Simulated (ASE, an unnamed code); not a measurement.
# Fluorite-type SrCl2, displaced supercell (96 atoms): cost and accuracy of settings

Aim: see how far forces, energy, pressure and gap of fluorite-type SrCl2, displaced supercell (96 atoms) move when the settings change, and what each change costs. A setting counts as converged where the r.m.s. difference of forces stays under 1 % of the r.m.s. force.

Calculated with the unnamed code; Kohn-Sham DFT, PBE, PAW (set soft_2), plane waves.

Report form: the programs' logs are mostly left out.

## Step 1: The starting structure

The cell holds 96 atoms: 32 Sr and 64 Cl. Its edges and angles: a = 13.953 Å, b = 13.953 Å, c = 13.953 Å, α = 90.0°, β = 90.0°, γ = 90.0°. It derives from SrCl2 (fluorite-type), repeated 2×2×2. Fluorite-type SrCl2 (a = 6.977 Å), 2 x 2 x 2 conventional cells; every coordinate displaced by a Gaussian of 0.07 Å.

What the set-up can't give: Only the Γ point is sampled, in a cell whose shortest periodic width is 14 Å.

## Step 2: Plane-wave single point

The first run fixes the reference, at a cutoff of 420 eV.

input.yaml reads:

```yaml
crystal:
  lattice:
    - [13.9534, 0.0, 0.0]
    - [0.0, 13.9534, 0.0]
    - [0.0, 0.0, 13.9534]
  atoms:
    - { symbol: Sr, position: [0.99823, 0.99743, 0.00942] }
    - { symbol: Cl, position: [0.1294, 0.12488, 0.12343] }
    - { symbol: Cl, position: [0.37375, 0.37198, 0.37901] }
    - { symbol: Sr, position: [0.99779, 0.25078, 0.24923] }
    - { symbol: Cl, position: [0.11442, 0.37374, 0.37589] }
    - { symbol: Cl, position: [0.37865, 0.12354, 0.12502] }
    - { symbol: Sr, position: [0.26058, 0.00088, 0.24487] }
    - { symbol: Cl, position: [0.37072, 0.12458, 0.36856] }
    - { symbol: Cl, position: [0.12817, 0.37392, 0.11905] }
    - { symbol: Sr, position: [0.25436, 0.25563, 0.00126] }
    - { symbol: Cl, position: [0.37949, 0.3624, 0.1277] }
    - { symbol: Cl, position: [0.12911, 0.12987, 0.36839] }
    - { symbol: Sr, position: [0.99489, 0.00823, 0.51404] }
    - { symbol: Cl, position: [0.12518, 0.12873, 0.62316] }
    - { symbol: Cl, position: [0.37452, 0.37908, 0.88924] }
    - { symbol: Sr, position: [0.00088, 0.2459, 0.75079] }
    - { symbol: Cl, position: [0.11612, 0.37161, 0.87602] }
    - { symbol: Cl, position: [0.3713, 0.12332, 0.62484] }
    - { symbol: Sr, position: [0.24616, 0.99492, 0.74948] }
    - { symbol: Cl, position: [0.37061, 0.12112, 0.88046] }
    - { symbol: Cl, position: [0.12864, 0.37788, 0.62626] }
    - { symbol: Sr, position: [0.25225, 0.25342, 0.49339] }
    - { symbol: Cl, position: [0.37518, 0.37549, 0.62349] }
    - { symbol: Cl, position: [0.1235, 0.11741, 0.8639] }
    - { symbol: Sr, position: [0.99816, 0.49931, 0.00304] }
    - { symbol: Cl, position: [0.12479, 0.62611, 0.11607] }
    - { symbol: Cl, position: [0.37552, 0.87189, 0.36813] }
    - { symbol: Sr, position: [0.9936, 0.74699, 0.24149] }
    - { symbol: Cl, position: [0.13425, 0.87819, 0.37406] }
    - { symbol: Cl, position: [0.37808, 0.62648, 0.12208] }
    - { symbol: Sr, position: [0.24854, 0.49107, 0.2468] }
    - { symbol: Cl, position: [0.37656, 0.62642, 0.37705] }
    - { symbol: Cl, position: [0.12528, 0.88242, 0.13058] }
    - { symbol: Sr, position: [0.25092, 0.76227, 0.00457] }
    - { symbol: Cl, position: [0.37134, 0.87755, 0.1262] }
    - { symbol: Cl, position: [0.13269, 0.62334, 0.38632] }
    - { symbol: Sr, position: [0.99516, 0.49503, 0.50781] }
    - { symbol: Cl, position: [0.13676, 0.62486, 0.6282] }
    - { symbol: Cl, position: [0.36817, 0.87681, 0.87732] }
    - { symbol: Sr, position: [0.00958, 0.7547, 0.74536] }
    - { symbol: Cl, position: [0.12006, 0.87284, 0.87681] }
    - { symbol: Cl, position: [0.37367, 0.62411, 0.62174] }
    - { symbol: Sr, position: [0.24704, 0.49483, 0.74943] }
    - { symbol: Cl, position: [0.37167, 0.61044, 0.8727] }
    - { symbol: Cl, position: [0.11892, 0.87258, 0.62808] }
    - { symbol: Sr, position: [0.2506, 0.74946, 0.49797] }
    - { symbol: Cl, position: [0.37851, 0.87472, 0.62473] }
    - { symbol: Cl, position: [0.11873, 0.62177, 0.88127] }
    - { symbol: Sr, position: [0.49956, 0.99943, 0.99842] }
    - { symbol: Cl, position: [0.62724, 0.12276, 0.13074] }
    - { symbol: Cl, position: [0.87647, 0.38374, 0.38126] }
    - { symbol: Sr, position: [0.49836, 0.25265, 0.24543] }
    - { symbol: Cl, position: [0.62364, 0.37115, 0.37522] }
    - { symbol: Cl, position: [0.87269, 0.13092, 0.12188] }
    - { symbol: Sr, position: [0.74761, 0.99435, 0.24885] }
    - { symbol: Cl, position: [0.87547, 0.12179, 0.3735] }
    - { symbol: Cl, position: [0.62882, 0.3674, 0.1246] }
    - { symbol: Sr, position: [0.75329, 0.25932, 0.00522] }
    - { symbol: Cl, position: [0.87249, 0.36829, 0.11949] }
    - { symbol: Cl, position: [0.62131, 0.12269, 0.36973] }
    - { symbol: Sr, position: [0.48333, 0.99745, 0.4996] }
    - { symbol: Cl, position: [0.62148, 0.1372, 0.61646] }
    - { symbol: Cl, position: [0.87409, 0.36994, 0.87146] }
    - { symbol: Sr, position: [0.49635, 0.25297, 0.74635] }
    - { symbol: Cl, position: [0.62573, 0.38155, 0.87606] }
    - { symbol: Cl, position: [0.88203, 0.12462, 0.62289] }
    - { symbol: Sr, position: [0.75404, 0.99785, 0.74777] }
    - { symbol: Cl, position: [0.87873, 0.12351, 0.88385] }
    - { symbol: Cl, position: [0.63216, 0.37883, 0.62095] }
    - { symbol: Sr, position: [0.74, 0.2473, 0.5013] }
    - { symbol: Cl, position: [0.86764, 0.37752, 0.62328] }
    - { symbol: Cl, position: [0.62189, 0.12422, 0.87449] }
    - { symbol: Sr, position: [0.49984, 0.49471, 0.00244] }
    - { symbol: Cl, position: [0.62151, 0.61518, 0.12371] }
    - { symbol: Cl, position: [0.87462, 0.86425, 0.3773] }
    - { symbol: Sr, position: [0.49714, 0.74995, 0.25322] }
    - { symbol: Cl, position: [0.62569, 0.88045, 0.38029] }
    - { symbol: Cl, position: [0.87123, 0.62146, 0.12184] }
    [... 12 atom lines left out ...]
    - { symbol: Sr, position: [0.74444, 0.49737, 0.75383] }
    - { symbol: Cl, position: [0.87352, 0.61679, 0.87436] }
    - { symbol: Cl, position: [0.62579, 0.87026, 0.62422] }
    - { symbol: Sr, position: [0.75527, 0.74688, 0.49857] }
    - { symbol: Cl, position: [0.87131, 0.88111, 0.61532] }
    - { symbol: Cl, position: [0.62885, 0.62266, 0.86702] }
kpoints:
  mp_grid: { grid: [1, 1, 1] }
hamiltonian:
  xc: pbe
scf:
  occupations: { method: fixed }
output:
  forces: true
  stress: true
  populations: true
  dos:
    method: { smearing: { sigma: 0.15 } }
    de: 0.1
    projected: { site_lists: { Cl: [Cl], Sr: [Sr] } }
  eigenvalues: true
  write_density: true
  write_potential: true
  volumetric_format: npy
  elf: true
```

The run is started by

```console
dft run input.yaml --threads 4 --pin off --max-ram 8192MiB --backend cpu --events-out ev --progress --plain --runs-dir out
```

Elapsed: 51 s, on 4 threads of Arm Neoverse V2, shared host; peak memory 3.4 GiB; 3.3 min of CPU time.

Read from the output:

```yaml
free_energy: -182740.2329 eV
free_energy_per_atom: -1903.5441 eV/atom
scf_cycles: 7
pressure: 1.513 GPa
r_m_s_force_component: 0.3036 eV/Å
longest_force: 1.347 eV/Å
fermi_energy: 3.394 eV
spacing_of_highest_filled_and_lowest_empty_level: 4.995 eV
spilling_of_the_projection: 0.008028
```

The r.m.s. force component of 0.30 eV/Å and the pressure of 1.5 GPa set the scale for the differences below.

## Step 3: Cutoff 500 eV

A higher cutoff tests whether the basis of the reference is converged. It goes from 420 to 500 eV.

input.yaml, the sections that differ from step 2:

```yaml
output:
  forces: true
  stress: true
  populations: intrinsic
  dos:
    method: { smearing: { sigma: 0.08 } }
    de: 0.1
    projected: { site_lists: { Cl: [Cl], Sr: [Sr] } }
  eigenvalues: true
basis:
  ecutwfc: "500 eV"
# crystal, kpoints, hamiltonian, scf: as in step 2
```

Run time: 61 s. Hardware: 4 threads; peak memory 4.3 GiB; 4 min of CPU time.

Forces differ from the reference by 0.028 meV/Å r.m.s., 0.0092 % of their size, well within a tolerance of 1 %; the energy by -0.054 meV/atom.

## Step 4: Cutoff 350 eV

A lower cutoff means fewer plane waves; the question is what that does to the forces. It goes from 420 to 350 eV.

input.yaml, the sections that differ from step 3:

```yaml
output:
  forces: true
  stress: true
  populations: true
  dos:
    method: { smearing: { sigma: 0.15 } }
    de: 0.1
    projected: { site_lists: { Cl: [Cl], Sr: [Sr] } }
  eigenvalues: true
basis:
  ecutwfc: "350 eV"
# crystal, kpoints, hamiltonian, scf: as in step 3
```

Run time: 36 s. Hardware: 4 threads; peak memory 2.8 GiB; 2.4 min of CPU time.

The program notes that the cutoff lies under the one recommended for these potentials.

Forces differ from the reference by 0.33 meV/Å r.m.s., 0.11 % of their size, well within a tolerance of 1 %; the energy by +0.69 meV/atom.

## Step 5: Functional r2SCAN (500 eV)

The meta-GGA r2SCAN uses the kinetic energy density as well as the density and its gradient. Besides, the cutoff goes from 420 to 500 eV.

This step: Kohn-Sham DFT, r2SCAN, PAW (set soft_2), plane waves (unnamed code).

input.yaml, the sections that differ from step 4:

```yaml
hamiltonian:
  xc: r2scan
output:
  forces: true
  stress: true
  populations: intrinsic
  dos:
    method: { smearing: { sigma: 0.1 } }
    de: 0.1
    projected: { site_lists: { Cl: [Cl], Sr: [Sr] } }
  eigenvalues: true
# crystal, kpoints, scf: as in step 4
# basis: removed
```

Elapsed: 1.8 min, on 4 threads; peak memory 7.3 GiB.

The program notes that it cut back its work space to fit the memory limit.

Forces differ from the reference by 20 meV/Å r.m.s., 6.7 % of their size; the pressure by -0.68 GPa and the gap by +0.59 eV. It took 1.8 min and 7 cycles; the reference's time can't be set against it, since the two runs asked for unlike analyses.

## Step 6: Dispersion D4

Semilocal functionals miss long-range dispersion, so a term for it is added. Such a term doesn't depend on the density, so the levels stay.

This step: Kohn-Sham DFT, PBE+D4, PAW (set soft_2), plane waves (unnamed code).

input.yaml, the sections that differ from step 5:

```yaml
hamiltonian:
  xc: pbe
  dispersion: d4
output:
  forces: true
  stress: true
  populations: true
  dos:
    method: { smearing: { sigma: 0.15 } }
    de: 0.1
    projected: { site_lists: { Cl: [Cl], Sr: [Sr] } }
  eigenvalues: true
# crystal, kpoints, scf: as in step 5
```

Run time: 45 s. Hardware: 4 threads; peak memory 3.4 GiB.

Forces differ from the reference by 1.4 meV/Å r.m.s., 0.47 % of their size; the pressure by -1.1 GPa.

## Step 7: Cost against change

Differences are against the plane-wave reference (Kohn-Sham DFT, PBE, PAW (set soft_2), plane waves), whose r.m.s. force component is 0.304 eV/Å. Energies are set beside the reference only for runs with its functional, potentials and electron count. The program adds a Pulay correction for the finite basis to its stress, so pressure follows the cutoff otherwise than in a code without one. Times are for 4 threads of Arm Neoverse V2, shared host. The reference's time includes ELF and grids, which some other runs skip.

```
                       run  Δ force, r.m.s. (meV/Å)  share of r.m.s. force (%)  Δ energy (meV/atom)  Δ pressure (GPa)  Δ gap (eV)  cycles     time  host memory (GiB)
                 reference                        -                          -                    -                 -           -       7     51 s                3.4
             cutoff 500 eV                    0.028                     0.0092              -0.0545           -4.0e-4           0       7     61 s                4.3
             cutoff 350 eV                    0.334                      0.110                0.687            0.0015      1.0e-4       7     36 s                2.8
functional r2SCAN (500 eV)                     20.3                       6.70                    -            -0.678       0.589       7  1.8 min                7.3
             dispersion D4                     1.43                      0.469                    -             -1.12           0       7     45 s                3.4
```

## Step 8: The reference in detail

The comparisons rest on this run, so its electronic structure is set out here.

Length of the force by element:

| element | coordination | atoms | mean length of the force (eV/Å) | spread | least | most |
| --- | --- | --- | --- | --- | --- | --- |
| Cl | all | 64 | 0.414 | 0.193 | 0.0712 | 0.912 |
| Sr | all | 32 | 0.573 | 0.290 | 0.0801 | 1.35 |

Löwdin charges by element (they lack the spilled electrons, 0.064 e an atom on average):

| element | coordination | atoms | mean charge (e) | spread | least | most |
| --- | --- | --- | --- | --- | --- | --- |
| Cl | all | 64 | -0.73 | 0.0033 | -0.741 | -0.724 |
| Sr | all | 32 | 1.65 | 0.0013 | 1.65 | 1.66 |

Density of states as counts of states in windows of 1 eV (from the Fermi level), total and the larger projections:

| from (eV) | to (eV) | total | Cl p | Cl s | Sr p |
| --- | --- | --- | --- | --- | --- |
| -18 | -16 | 0.0 | 0.0 | 0.0 | 0.0 |
| -16 | -15 | 155.2 | 1.6 | 8.6 | 144.1 |
| -15 | -14 | 36.8 | 0.5 | 1.0 | 35.3 |
| -14 | -13 | 53.9 | 0.1 | 45.6 | 5.2 |
| -13 | -12 | 74.1 | 0.1 | 67.3 | 5.3 |
| -12 | -4 | 0.0 | 0.0 | 0.0 | 0.0 |
| -4 | -3 | 5.4 | 4.7 | 0.0 | 0.0 |
| -3 | -2 | 112.7 | 106.3 | 0.3 | 0.8 |
| -2 | -1 | 166.9 | 160.2 | 0.6 | 0.9 |
| -1 | 0 | 96.4 | 94.8 | 0.0 | 0.2 |
| 0 | 1 | 2.5 | 2.5 | 0.0 | 0.0 |
| 1 | 4 | 0.0 | 0.0 | 0.0 | 0.0 |
| 4 | 5 | 1.0 | 0.0 | 0.2 | 0.0 |

With fixed occupations the program's Fermi level is the highest filled level; weight inside the gap is the broadening of levels at its edges.

The stored curve holds about 704 of the 768 electrons; the rest, give or take the few that broadening carries across the Fermi level, lie in deeper levels below its range.

The levels nearest the highest filled one (over half full), pooled over k-points and spins:

| level less the highest filled one (eV) | occupation |
| --- | --- |
| -0.223 | 2 |
| -0.193 | 2 |
| -0.165 | 2 |
| -0.135 | 2 |
| -0.123 | 2 |
| 0 | 2 |
| 5.00 | 0 |
| 5.13 | 0 |
| 5.19 | 0 |
| 5.24 | 0 |
| 5.59 | 0 |
| 5.61 | 0 |

[end of part 1 of 2]

[Logs are printed without paths, hosts, clocks, repeated set-up lines and the standing remarks that a program may print on its own settings, such as how far it seeks lower states.]

[Hosts, paths, dates, database ids (printed as entryN), source tags and the programs' standing remarks are cut or masked in the printed files.]
